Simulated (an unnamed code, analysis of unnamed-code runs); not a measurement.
## Where H_i (bond centre, by As) puts its levels in the gap of AlAs (F-43m)

Aim: at which Fermi levels does H_i (bond centre, by As) in AlAs (F-43m) change its charge? The model is a cell of 54 host atoms with 1 H put in.

Calculated with the unnamed code; place-levels on PBE runs: charge-transition levels and formation energies with image-charge correction and potential alignment at the atomic sites; PAW set soft_1.

**1. Starting point**

The cell holds 55 atoms: 27 Al, 27 As and 1 H. Its edges and angles: a = 12.150 Å, b = 12.150 Å, c = 12.150 Å, α = 60.0°, β = 60.0°, γ = 60.0°. It derives from AlAs (space group F-43m). Nearest the centre at fractional (0.375, 0.375, 0.542): H55 at 0.00 Å, Al29 at 1.24 Å, As28 at 1.24 Å, As30 at 3.12 Å, As24 at 3.12 Å, As12 at 3.12 Å, Al33 at 3.12 Å, Al45 at 3.12 Å.

Known beforehand: the electronic dielectric constant, 9.51, and the static one, 11.54, computed on the host (DFPT, PBEsol, on the r2SCAN cell), and a cell off the functional's own equilibrium shifts the ionic part.

The cell's shortest repeat is 12.2 Å.

**2. What was run first**

Levels follow from differences of total energies between charge states, each relaxed by itself.

Random displacements of about 0.05 Å break the site symmetry at the start, so that the relaxation can reach a distorted minimum if there is one. Forces are taken at the zone centre alone. The cell holds 1 electron fewer than the neutral one, with a uniform background that keeps it neutral on the whole.

The sampling was tested on the host first: at the k-points planned (1x1x1 Gamma-centred) its energy lies 0.209 eV an atom from the dense-mesh value, so the final energies take a denser sampling.

One state's input; the others differ in charge, spin, start and seed, and in occupations where the table says so.

qp1.relax_smeared/input.yaml reads:

```yaml
crystal:
  lattice:
    - [0.0, 8.59147359, 8.59147359]
    - [8.59147359, 0.0, 8.59147359]
    - [8.59147359, 8.59147359, 0.0]
  atoms:
    - { symbol: Al, position: [0.0, 0.0, 0.0] }
    - { symbol: As, position: [0.08333333, 0.08333333, 0.08333333] }
[... 8 atom lines left out ...]
    - { symbol: Al, position: [0.0, 0.33333333, 0.66666667] }
    - { symbol: As, position: [0.08333333, 0.41666667, 0.75] }
[... 3 atom lines left out ...]
    - { symbol: As, position: [0.08333333, 0.75, 0.41666667] }
    - { symbol: Al, position: [0.0, 0.66666667, 0.66666667] }
[... 4 atom lines left out ...]
    - { symbol: As, position: [0.41666667, 0.08333333, 0.41666667] }
    - { symbol: Al, position: [0.33333333, 0.0, 0.66666667] }
    - { symbol: As, position: [0.41666667, 0.08333333, 0.75] }
[... 2 atom lines left out ...]
    - { symbol: Al, position: [0.33333333, 0.33333333, 0.33333333] }
    - { symbol: As, position: [0.41666667, 0.41666667, 0.41666667] }
    - { symbol: Al, position: [0.33333333, 0.33333333, 0.66666667] }
    - { symbol: As, position: [0.41666667, 0.41666667, 0.75] }
[... 2 atom lines left out ...]
    - { symbol: Al, position: [0.33333333, 0.66666667, 0.33333333] }
    - { symbol: As, position: [0.41666667, 0.75, 0.41666667] }
    - { symbol: Al, position: [0.33333333, 0.66666667, 0.66666667] }
[... 4 atom lines left out ...]
    - { symbol: As, position: [0.75, 0.08333333, 0.41666667] }
    - { symbol: Al, position: [0.66666667, 0.0, 0.66666667] }
[... 3 atom lines left out ...]
    - { symbol: Al, position: [0.66666667, 0.33333333, 0.33333333] }
    - { symbol: As, position: [0.75, 0.41666667, 0.41666667] }
    - { symbol: Al, position: [0.66666667, 0.33333333, 0.66666667] }
[... 7 atom lines left out ...]
    - { symbol: H, position: [0.375, 0.375, 0.541667] }
  host:
    repeats: [3, 3, 3]
    atoms:
      - { symbol: Al, position: [0.0, 0.0, 0.0] }
      - { symbol: As, position: [0.25, 0.25, 0.25] }
total_charge: 1
basis:
  ecutwfc: 420
  xc_grid: 2
hamiltonian:
  xc: pbe
  pseudopotentials: { kind: paw, paw: { folder: soft_1 } }
kpoints:
  mp_grid: { grid: [1, 1, 1] }
scf:
  occupations: { method: fermi_dirac, width: 0.01 }
  max_iter: 60
output:
  forces: true
  charged_corrections:
    epsilon: 9.51
    static_epsilon: 11.54
    defect_position: [0.375, 0.375, 0.541667]
relax:
  f_tol: 0.01
  max_steps: 80
  random_displacement: { amplitude: 0.05, seed: 7709 }
checkpoint:
  write: "../qp1.relax_smeared.run"
  compress: false
  write_wavefunctions: true
  write_every: 100000
```

The run is started by

```bash
$ dft run input.yaml --threads 4 --pin off --max-ram 7536MiB --backend cpu --events-out ev --progress --plain --runs-dir out
```

Defect states can disperse in a cell of this size, so the energy is taken again at a 2×2×2 shifted mesh, on the relaxed structure.

The run of this state that the levels use, under PBE:

qp1.point/input.yaml reads:

```yaml
crystal:
  checkpoint: "../qp1.relax_smeared.run"
  host: checkpoint
total_charge: 1
basis:
  ecutwfc: 420
  xc_grid: 2
hamiltonian:
  xc: pbe
  pseudopotentials: { kind: paw, paw: { folder: soft_1 } }
kpoints:
  mp_grid: { grid: [2, 2, 2], shift: [0.5, 0.5, 0.5] }
scf:
  occupations: { method: fermi_dirac, width: 0.01 }
  max_iter: 60
output:
  forces: true
  eigenvalues: true
  charged_corrections:
    epsilon: 9.51
    static_epsilon: 11.54
    defect_position: [0.375, 0.375, 0.541667]
  eigenstates: { localisation: true }
  populations: true
  band_densities: [{ bands: [v1, v1] }, { bands: [c1, c1] }]
  write_density: true
  write_potential: true
  volumetric_format: npy
checkpoint:
  read: "../qp1.relax_smeared.run"
  write: "../qp1.point.run"
  compress: false
  write_wavefunctions: false
  write_every: 100000
```

Relaxations under PBE at the zone centre alone; times on 4 threads of Arm Neoverse V2, shared host:

| charge | moment (μB) | occupations | outcome | steps | largest displacement against the far atoms (Å) | time |
| --- | --- | --- | --- | --- | --- | --- |
| 0 | 1 | fermi-dirac | converged | 8 | 0.65 | 2.5 min |
| +1 | 0 | fermi-dirac | converged | 9 | 0.49 | 81 s |

Single points under PBE at a 2×2×2 shifted mesh; times on 4 threads of Arm Neoverse V2, shared host:

| charge | moment (μB) | occupations | outcome | time |
| --- | --- | --- | --- | --- |
| 0 | 1 | fermi-dirac | converged | 5.8 min |
| +1 | 0 | fermi-dirac | converged | 2.5 min |

Distances (Å) from H55 to the nearest atoms after relaxation with PBE:

| charge | moment (μB) | 1. | 2. | 3. | 4. | 5. | 6. |
| --- | --- | --- | --- | --- | --- | --- | --- |
| 0 | 1 | Al 1.69 | As 1.75 | Al 3.16 | Al 3.16 | Al 3.16 | As 3.27 |
| +1 | 0 | As 1.54 | Al 1.88 | Al 3.16 | Al 3.17 | Al 3.17 | As 3.27 |

**3. place-levels, PBE**

A charged cell interacts with its images and the background, and its potential has another zero than the host's. place-levels removes the first by a point-charge model, screened by the static dielectric constant since the ions have relaxed around the charge, and the second by comparing potentials at atoms far from the defect.

The host is a run of the defect-free crystal in the same cutoffs, grids and k-points, so that basis and sampling errors cancel in part in the differences. The host is run in a cell of 2 atoms on a matching mesh. Its band edges are searched through the zone by a band path, so the gap is smaller than, or equal to, that on the mesh. Chemical potentials are energies per atom of H (H2 molecule), run with the same functional and cutoff.

levels.point.yaml reads:

```yaml
host:
  run: host.point.run
states: [q0_M1.point.run, qp1.point.run]
geometry_from:
  q0_M1.point.run: q0_M1.relax_smeared.run
  qp1.point.run: qp1.relax_smeared.run
chemical_potentials:
  H:
    energy: -15.871965
    dataset: "<sha256 of the dataset>"
epsilon: 9.51
static_epsilon: 11.54
vertical:
  - { from: qp1.point.run, to: qp1.point_neutral.run }
```

The run is started by

```bash
$ dft place-levels levels.point.yaml -- --threads 4 --pin off --max-ram 7536MiB
```

Numbers of over 12 decimals in the logs are rounded to 6 here.

The log of the run:

```text
[... repeated set-up lines and file paths are left out, and long positions are rounded to six places ...]
(+1/0) 1.409 eV above the valence edge, 0.095 eV under the conduction edge
formation energy of charge +1: +0.687 eV with the Fermi level at the valence edge
formation energy of charge 0: +2.096 eV with the Fermi level at the valence edge
vertical +1 to 0: no energy, since no alignment is typed
  the change from vertical[0].from (qp1.point.run) to vertical[0].to (qp1.point_neutral.run): by its potential at epsilon 9.51 it stands at 0.368 0.368 0.775, with an rms radius of about 4.5 Å (2.0 2.0 3.4 Å across the planes of the cell's vectors); [...]
  edges by pbe, gap 1.504 eV; the host is sampled to repeats of 24.30 Å
  the defect's cells are sampled to repeats of 24.30 Å, like sampling
  charge +1: -145675.7823 eV with its correction of +0.174 eV, at epsilon 11.54, aligned at sites: +0.0075 eV, mean over 16 atomic sites at or beyond 6.08 Å from the defect at [0.3750, 0.3750, 0.5417], with +0.000000 for the charge's moments and without [...]
  charge 0: +0.000 eV for its dipole among its images, +0.000 omitted
  of states[1] (qp1.point.run): it parts from the run at its places by a charge that spreads by about 3.4 Å along one vector (1.7 Å or more is wide), by its potential at epsilon 9.51, taken for that of held ions (one typed too small widens it), where the cell [...]
  of states[0] (q0_M1.point.run): its moments are held at its close (magnetization.spin_locking), by a field of 0.023 eV a Bohr magneton, and its energy and levels are of the state that this holds: a run that lets them go can end lower
  of vertical[0].from (qp1.point.run): its displacements don't fall off away from the defect: farther atoms stand 0.012 Å off the host's places. [...]
  of vertical[0].to (qp1.point_neutral.run): its displacements don't fall off away from the defect: farther atoms stand 0.012 Å off the host's places. [...]
```

The job ended after 0.18 s (4 threads of Arm Neoverse V2, shared host).

Levels between the charges placed, in eV above the valence top:

|  | gap (eV) | (+1/0) |
| --- | --- | --- |
| PBE | 1.50 | 1.41 |

Corrections by state:

| charge | moment (μB) | image terms and alignment (eV) | band filling (eV) | ε used | over the lowest of its charge, as the program ranks them, band filling apart (eV) |
| --- | --- | --- | --- | --- | --- |
| +1 | 0.0 | 0.174 | - | 11.54 | 0.000 |
| 0 | 1.0 | 0.000 | - | - | 0.000 |

The charged structures listed were also run neutral, and place-levels reads from each pair, by the potential or the spins, how wide the charge is by which they differ; that can be the carrier of either run.

| charge | rms radius (Å) | spread where it is widest against the cell (Å) | wide from (Å) | reading |
| --- | --- | --- | --- | --- |
| +1 | 4.5 | 3.42 | 1.72 | wide |

The neutral runs of these pairs need not share the spin of the lowest neutral state, and very wide values only mean spread over the cell.

From the program's caveats on the states, each cut to its opening words:

- charge +1: it parts from the run at its places by a charge that spreads by about 3.4 Å along one vector (1.7 Å or more is wide), by its potential at epsilon 9.51, taken [...]
- charge +1: its displacements don't fall off away from the defect: farther atoms stand 0.012 Å off the host's places
- charge 0 (1 μB): its moments are held at its close (magnetization.spin_locking), by a field of 0.023 eV a Bohr magneton, and its energy and levels are of the state that this [...]

The host's formation energy from the elements is -0.486 eV per atom; it sets how far the chemical potentials can move.

Limit set by the element alone; other compounds of these elements are not counted. Chemical potentials from the elements' reference states: Al 0.00 eV, As -0.97 eV, H 0.00 eV. Formation energy by charge state (Al-rich; gap 1.50 eV):

| charge | at valence top (eV) | at conduction bottom (eV) | correction included (eV) |
| --- | --- | --- | --- |
| +1 | 0.69 | 2.19 | 0.17 |
| 0 | 2.10 | 2.10 | 0.00 |

```csv
Fermi level (eV),lowest formation energy (eV)
0.00,0.69
0.14,0.82
0.27,0.96
0.41,1.10
0.55,1.23
0.68,1.37
0.82,1.51
0.96,1.64
1.09,1.78
1.23,1.92
1.37,2.05
1.50,2.10
```

Limit set by the element alone; other compounds of these elements are not counted. Chemical potentials from the elements' reference states: As 0.00 eV, Al -0.97 eV, H 0.00 eV. Formation energies (As-rich), with the Fermi level at the valence top and at the conduction bottom (gap 1.50 eV):

| charge | at valence top (eV) | at conduction bottom (eV) | correction included (eV) |
| --- | --- | --- | --- |
| +1 | 0.69 | 2.19 | 0.17 |
| 0 | 2.10 | 2.10 | 0.00 |

Fermi level (eV), lowest formation energy (eV) and a bar from the least value:
```
     0.00       0.69 
     0.14       0.82 ###
     0.27       0.96 ######
     0.41       1.10 #########
     0.55       1.23 ############
     0.68       1.37 ###############
     0.82       1.51 #################
     0.96       1.64 ####################
     1.09       1.78 #######################
     1.23       1.92 ##########################
     1.37       2.05 #############################
     1.50       2.10 ##############################
```

**4. Results**

| Quantity | Value |
| --- | --- |
| gap of the host | 1.50 eV (PBE) |
| level (plus 1/0) | 1.41 eV above the valence top |
| lowest of the charges placed, just above the valence top (0.02 eV) | +1 |
| lowest of the charges placed, just below the conduction bottom (0.02 eV) | 0 |
| lowest formation energy at mid-gap of the charges run, Al-rich | 1.44 eV |
| lowest formation energy at mid-gap of the charges run, As-rich | 1.44 eV |

Of the charges placed (0 and +1), the lowest changes at 1.41 eV (+1/0) above the valence top, in a gap of 1.50 eV. (+1/0) lies nearer to a band edge than the share of the finite-size correction in it (0.17 eV), and that correction holds for a localised charge alone. (+1/0) lies 0.10 eV from a band edge, less than the doubt on such levels. Charges above +1 and below 0 were not placed, so these runs say nothing of levels that involve them. States placed: +1 at 0 μB; 0 at 1 μB. Other spin states or structures, where not listed, weren't placed. H is taken at its element; compounds, which aren't counted here, bound the chemical potentials and would shift these formation energies. What this leaves open: PBE makes the gap too small and tends to spread out bound carriers; force components of up to 0.19 eV/Å remain in a run at the final settings.

[Logs are printed without paths, hosts, clocks, repeated set-up lines and the standing remarks that a program may print on its own settings, such as how far it seeks lower states.]

[Hosts, paths, dates, database ids (printed as entryN), source tags and the programs' standing remarks are cut or masked in the printed files.]

[Where a table of states has a column of steps, it counts the stored structures, which are thinned; the runs took as many ionic steps or more.]

[A defect's name tells the site on which it was built; relaxed atoms can leave that site.]

[For some hosts the program warned that the k-mesh of the response run may be too coarse for force constants and the static dielectric constant; such warnings are not shown here.]
